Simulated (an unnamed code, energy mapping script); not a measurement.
# EuFe2P2: exchange couplings from total energies, part 2 of 2

Wanted: the magnetic order of EuFe2P2, its couplings and an estimate of its ordering temperature, by PBE+U (1.5 eV).

PBE with U = 1.5 eV on Eu f, ortho-atomic projectors; plane waves, U on orthogonalised atomic orbitals unless named otherwise, collinear spin, no spin–orbit coupling.

So far. Step 7 (Run 4 (compensated +−; cell B, 10 atoms)): The run ends antiferromagnetic, 17.45 meV a magnetic atom above the parallel order of its cell (energies taken at zero occupation width, not the printed F). Step 8 (Run 5 (parallel; cell C, 10 atoms)): The run ends ferromagnetic. For each magnetic atom its energy differs from the parallel run of the first cell by 1.52 meV, an error that one common reference would have brought in.

### 9. Order 6: compensated +−, cell C of 10 atoms

This order reverses 0 of the 4 neighbours at 3.78 Å, 0 of the 4 neighbours at 5.34 Å and 8 of the 8 neighbours at 6.03 Å, counted for an average magnetic atom.

input.yaml

```yaml
crystal:
  lattice:
    - [0.0, -3.775972326, 0.0]
    - [-3.775972326, 0.0, 0.0]
    - [0.0, 0.0, -10.802292998]
  atoms:
    - { symbol: Eu, position: [0.5, 0.5, 0.5], spin: 7.0 }
    - { symbol: Eu, position: [0.0, 0.0, 0.0], spin: -7.0 }
    - { symbol: Fe, position: [0.0, 0.5, 0.25] }
    - { symbol: Fe, position: [0.5, 0.0, 0.75] }
    - { symbol: Fe, position: [0.5, 0.0, 0.25] }
    - { symbol: Fe, position: [0.0, 0.5, 0.75] }
    - { symbol: P, position: [0.5, 0.5, 0.84930883] }
    - { symbol: P, position: [0.0, 0.0, 0.34930883] }
    - { symbol: P, position: [0.5, 0.5, 0.15069117] }
    - { symbol: P, position: [0.0, 0.0, 0.65069117] }
magnetization:
  spin_polarized: true
kpoints:
  mp_grid: { grid: [8, 8, 3] }
hamiltonian:
  xc: pbe
  hubbard:
    sites:
      - { species: Eu, l: f, u_eff: 1.5 }
      - { site: 0, l: f, u_eff: 1.5, starting_ns: [{ spin: up, occupation_matrix: eu1_major }, { spin: down, occupation_matrix: eu1_minor }] }
      - { site: 1, l: f, u_eff: 1.5, starting_ns: [{ spin: up, occupation_matrix: eu1_minor }, { spin: down, occupation_matrix: eu1_major }] }
    projectors: ortho-atomic
    occupation_matrices:
      eu1_major:
        matrix:
          - [0.983, 0.0, 0.0, 0.0, 0.0, 0.0, 0.0]
          - [0.0, 0.964, 0.0, 0.0, 0.0, -0.01, 0.0]
          - [0.0, 0.0, 0.964, 0.0, 0.0, 0.0, 0.01]
          - [0.0, 0.0, 0.0, 0.954, 0.0, 0.0, 0.0]
          - [0.0, 0.0, 0.0, 0.0, 0.939, 0.0, 0.0]
          - [0.0, -0.01, 0.0, 0.0, 0.0, 0.976, 0.0]
          - [0.0, 0.0, 0.01, 0.0, 0.0, 0.0, 0.976]
      eu1_minor:
        matrix:
          - [0.004, 0.0, 0.0, 0.0, 0.0, 0.0, 0.0]
          - [0.0, 0.004, 0.0, 0.0, 0.0, 0.001, 0.0]
          - [0.0, 0.0, 0.004, 0.0, 0.0, 0.0, -0.001]
          - [0.0, 0.0, 0.0, 0.004, 0.0, 0.0, 0.0]
          - [0.0, 0.0, 0.0, 0.0, 0.006, 0.0, 0.0]
          - [0.0, 0.001, 0.0, 0.0, 0.0, 0.003, 0.0]
          - [0.0, 0.0, -0.001, 0.0, 0.0, 0.0, 0.003]
scf:
  occupations: { method: fermi_dirac, width: 0.1 }
output:
  eigenvalues: true
```

On the command line:

```sh
dft run input.yaml --threads 4 --pin off --max-ram 8192MiB --backend cpu --events-out ev --progress --plain --runs-dir out
```

Wall time 20 s (4 threads of Arm Neoverse V2, shared host); peak memory 1.1 GiB; 78 s of CPU time.

The run ends antiferromagnetic, 9.89 meV a magnetic atom above the parallel order of its cell (energies taken at zero occupation width, not the printed F).

### 10. Run 7 (parallel; cell D, 15 atoms)

input.yaml

```yaml
crystal:
  lattice:
    - [3.775972326, -3.775972326, 0.0]
    - [1.887986163, -1.887986163, -5.401146499]
    - [7.551944652, 3.775972326, 0.0]
  atoms:
    - { symbol: Eu, position: [0.0, 0.0, 0.0], spin: 7.0 }
    - { symbol: Eu, position: [0.333333333, 0.0, 0.333333333], spin: 7.0 }
    - { symbol: Eu, position: [0.666666667, 0.0, 0.666666667], spin: 7.0 }
    - { symbol: Fe, position: [0.916666667, 0.5, 0.166666667] }
    - { symbol: Fe, position: [0.25, 0.5, 0.5] }
    - { symbol: Fe, position: [0.583333333, 0.5, 0.833333333] }
    - { symbol: Fe, position: [0.416666667, 0.5, 0.166666667] }
    - { symbol: Fe, position: [0.75, 0.5, 0.5] }
    - { symbol: Fe, position: [0.083333333, 0.5, 0.833333333] }
    - { symbol: P, position: [0.65069117, 0.69861766, 0.0] }
    - { symbol: P, position: [0.984024503, 0.69861766, 0.333333333] }
    - { symbol: P, position: [0.317357837, 0.69861766, 0.666666667] }
    - { symbol: P, position: [0.34930883, 0.30138234, 0.0] }
    - { symbol: P, position: [0.682642163, 0.30138234, 0.333333333] }
    - { symbol: P, position: [0.015975497, 0.30138234, 0.666666667] }
magnetization:
  spin_polarized: true
kpoints:
  mp_grid: { grid: [7, 7, 7] }
hamiltonian:
  xc: pbe
  hubbard:
    sites:
      - { species: Eu, l: f, u_eff: 1.5 }
      - { site: 0, l: f, u_eff: 1.5, starting_ns: [{ spin: up, occupation_matrix: eu1_major }, { spin: down, occupation_matrix: eu1_minor }] }
      - { site: 1, l: f, u_eff: 1.5, starting_ns: [{ spin: up, occupation_matrix: eu1_major }, { spin: down, occupation_matrix: eu1_minor }] }
      - { site: 2, l: f, u_eff: 1.5, starting_ns: [{ spin: up, occupation_matrix: eu1_major }, { spin: down, occupation_matrix: eu1_minor }] }
    projectors: ortho-atomic
    occupation_matrices:
      eu1_major:
        matrix:
          - [0.983, 0.0, 0.0, 0.0, 0.0, 0.0, 0.0]
          - [0.0, 0.964, 0.0, 0.0, 0.0, -0.01, 0.0]
          - [0.0, 0.0, 0.964, 0.0, 0.0, 0.0, 0.01]
          - [0.0, 0.0, 0.0, 0.954, 0.0, 0.0, 0.0]
          - [0.0, 0.0, 0.0, 0.0, 0.939, 0.0, 0.0]
          - [0.0, -0.01, 0.0, 0.0, 0.0, 0.976, 0.0]
          - [0.0, 0.0, 0.01, 0.0, 0.0, 0.0, 0.976]
      eu1_minor:
        matrix:
          - [0.004, 0.0, 0.0, 0.0, 0.0, 0.0, 0.0]
          - [0.0, 0.004, 0.0, 0.0, 0.0, 0.001, 0.0]
          - [0.0, 0.0, 0.004, 0.0, 0.0, 0.0, -0.001]
          - [0.0, 0.0, 0.0, 0.004, 0.0, 0.0, 0.0]
          - [0.0, 0.0, 0.0, 0.0, 0.006, 0.0, 0.0]
          - [0.0, 0.001, 0.0, 0.0, 0.0, 0.003, 0.0]
          - [0.0, 0.0, -0.001, 0.0, 0.0, 0.0, 0.003]
scf:
  occupations: { method: fermi_dirac, width: 0.1 }
output:
  eigenvalues: true
```

It took 95 s on 4 threads; peak memory 3.1 GiB.

The run ends ferromagnetic. For each magnetic atom its energy differs from the parallel run of the first cell by 0.39 meV, an error that one common reference would have brought in.

### 11. Order 8: uncompensated ++−, cell D of 15 atoms

This order reverses 2.67 of the 4 neighbours at 3.78 Å, 1.33 of the 4 neighbours at 5.34 Å and 2.67 of the 8 neighbours at 6.03 Å, counted for an average magnetic atom.

input.yaml, as its differences from that of step 10:

```diff
@@ -8,3 +8,3 @@
     - { symbol: Eu, position: [0.333333333, 0.0, 0.333333333], spin: 7.0 }
-    - { symbol: Eu, position: [0.666666667, 0.0, 0.666666667], spin: 7.0 }
+    - { symbol: Eu, position: [0.666666667, 0.0, 0.666666667], spin: -7.0 }
     - { symbol: Fe, position: [0.916666667, 0.5, 0.166666667] }
@@ -32,3 +32,3 @@
       - { site: 1, l: f, u_eff: 1.5, starting_ns: [{ spin: up, occupation_matrix: eu1_major }, { spin: down, occupation_matrix: eu1_minor }] }
-      - { site: 2, l: f, u_eff: 1.5, starting_ns: [{ spin: up, occupation_matrix: eu1_major }, { spin: down, occupation_matrix: eu1_minor }] }
+      - { site: 2, l: f, u_eff: 1.5, starting_ns: [{ spin: up, occupation_matrix: eu1_minor }, { spin: down, occupation_matrix: eu1_major }] }
     projectors: ortho-atomic
```

Run time: 2 min. Hardware: 4 threads; peak memory 3.1 GiB.

The run ends ferrimagnetic, 15.16 meV a magnetic atom above the parallel order of its cell (energies taken at zero occupation width, not the printed F).

### 12. Mapping onto a Heisenberg model

Each energy difference is a sum of couplings weighted by the pairs that the order reverses. A few near shells are fitted to the differences by least squares. Energies are those extrapolated to zero occupation width, not the free energies F.

Energies from the parallel order of the same cell:

```
                      order  atoms  energy (meV a magnetic atom)  moments (μB)  moments kept as typed  opposed neighbours at 3.78, 5.34, 6.03 Å
         parallel in cell A     10                          0.00          6.74                    yes                                   0, 0, 0
   compensated +− in cell A     10                         17.88          6.72                    yes                                   2, 4, 4
         parallel in cell B     10                          0.00          6.74                    yes                                   0, 0, 0
   compensated +− in cell B     10                         17.45          6.71                    yes                                   4, 0, 4
         parallel in cell C     10                          0.00          6.74                    yes                                   0, 0, 0
   compensated +− in cell C     10                          9.89          6.72                    yes                                   0, 0, 8
         parallel in cell D     15                          0.00          6.74                    yes                                   0, 0, 0
uncompensated ++− in cell D     15                         15.16  6.71 to 6.72                    yes                          2.67, 1.33, 2.67
```

The Heisenberg fit (each pair counts twice, positive J is ferromagnetic):

```
 pair  distance (Å)  neighbours  J (meV)
Eu–Eu          3.78           4     1.63
Eu–Eu          5.34           4    0.848
Eu–Eu          6.03           8    0.613
```

Adding the shell at 7.55 Å gives 1.6, 0.84, 0.62 and 0.24 meV and a mean-field temperature of 120 K, an exact solve that tests nothing.

In mean field these couplings order at 115 K, at q = 0 (the pattern repeats with the chemical cell).

### 13. Monte Carlo

Mean field ignores fluctuations and overstates the ordering temperature, so the model is also sampled. The heat capacity peaks where order sets in.

Classical unit spins with these couplings on 10×10×10 copies of a cell that holds the lowest order (1000 spins), heat-bath sweeps, cooled from random directions, 964 sweeps to settle and 2893 measured at each temperature, averaged over 4 runs.

```
T (K)  order along the lowest pattern  net moment  heat capacity (k_B a spin)
 13.7                            0.95        0.95                        1.02
 23.5                            0.91        0.91                        1.09
 38.2                            0.85        0.85                        1.19
 47.9                            0.80        0.80                        1.30
 57.7                            0.74        0.74                        1.37
 72.3                            0.63        0.63                        1.73
 82.1                            0.52        0.52                        1.97
 87.0                            0.44        0.44                        2.25
 91.8                            0.33        0.33                        2.40
  102                            0.14        0.14                        0.84
  116                            0.08        0.08                        0.35
  126                            0.07        0.07                        0.27
```

The smoothed heat capacity peaks at 88.1 K.

### 14. Outcome

```json
{
  "lowest order tried": "parallel",
  "largest fitted value, Eu–Eu at 3.78 Å": "1.63 meV",
  "ordering temperature, mean field": "115 K",
  "heat-capacity peak, Monte Carlo": "88.1 K"
}
```

**Reading.** Of the orders tried, EuFe2P2 prefers parallel moments under PBE+U (1.5 eV), and the heat capacity of the fitted model peaks near 88 K (Monte Carlo, classical spins). The largest fitted coupling is the Eu–Eu pair at 3.78 Å, ferromagnetic at 1.6 meV. The orders also reverse pairs at 7.55 Å, which are not fitted, so the fitted values hold their part too. With 4 differences for 3 couplings the fit misses by 0.95 meV at most, which is not small: farther shells, terms beyond the Heisenberg form or the mesh can cause that. In the fitted orders moments change by up to 0.52 % against the parallel run of the same cell, so their size stays put. Every order is gapless on its mesh at this level. In a metal exchange reaches farther, and a short model of fixed moments is less apt. Monte Carlo puts the peak at 0.77 of the mean-field temperature, since mean field leaves out fluctuations. In tests on simple cubic and body-centred models such peaks lay 5 to 6 % under the bulk value.

Computed beside measured:

```
                             quantity  measured  PBE+U (1.5 eV), Monte Carlo
ordering temperature (spin model) (K)        29              88.1 (+203.8 %)
```

Measured values from arxiv:1005.0516 (2010).

**Verdict.** The ordering temperature is off by +203.8 %: a clear miss. No cell relaxation is part of this session.

[Logs and program files are shortened in this print: banners, set-up blocks, solver, clock and traceback lines can be left out without a mark of their own.]

[Logs are printed without paths, hosts, clocks, repeated set-up lines and the standing remarks that a program may print on its own settings, such as how far it seeks lower states.]

[Hosts, paths, dates, database ids (printed as entryN), source tags and the programs' standing remarks are cut or masked in the printed files.]

[Where a cell is said to come from a database of computed structures, the database is the Materials Project.]
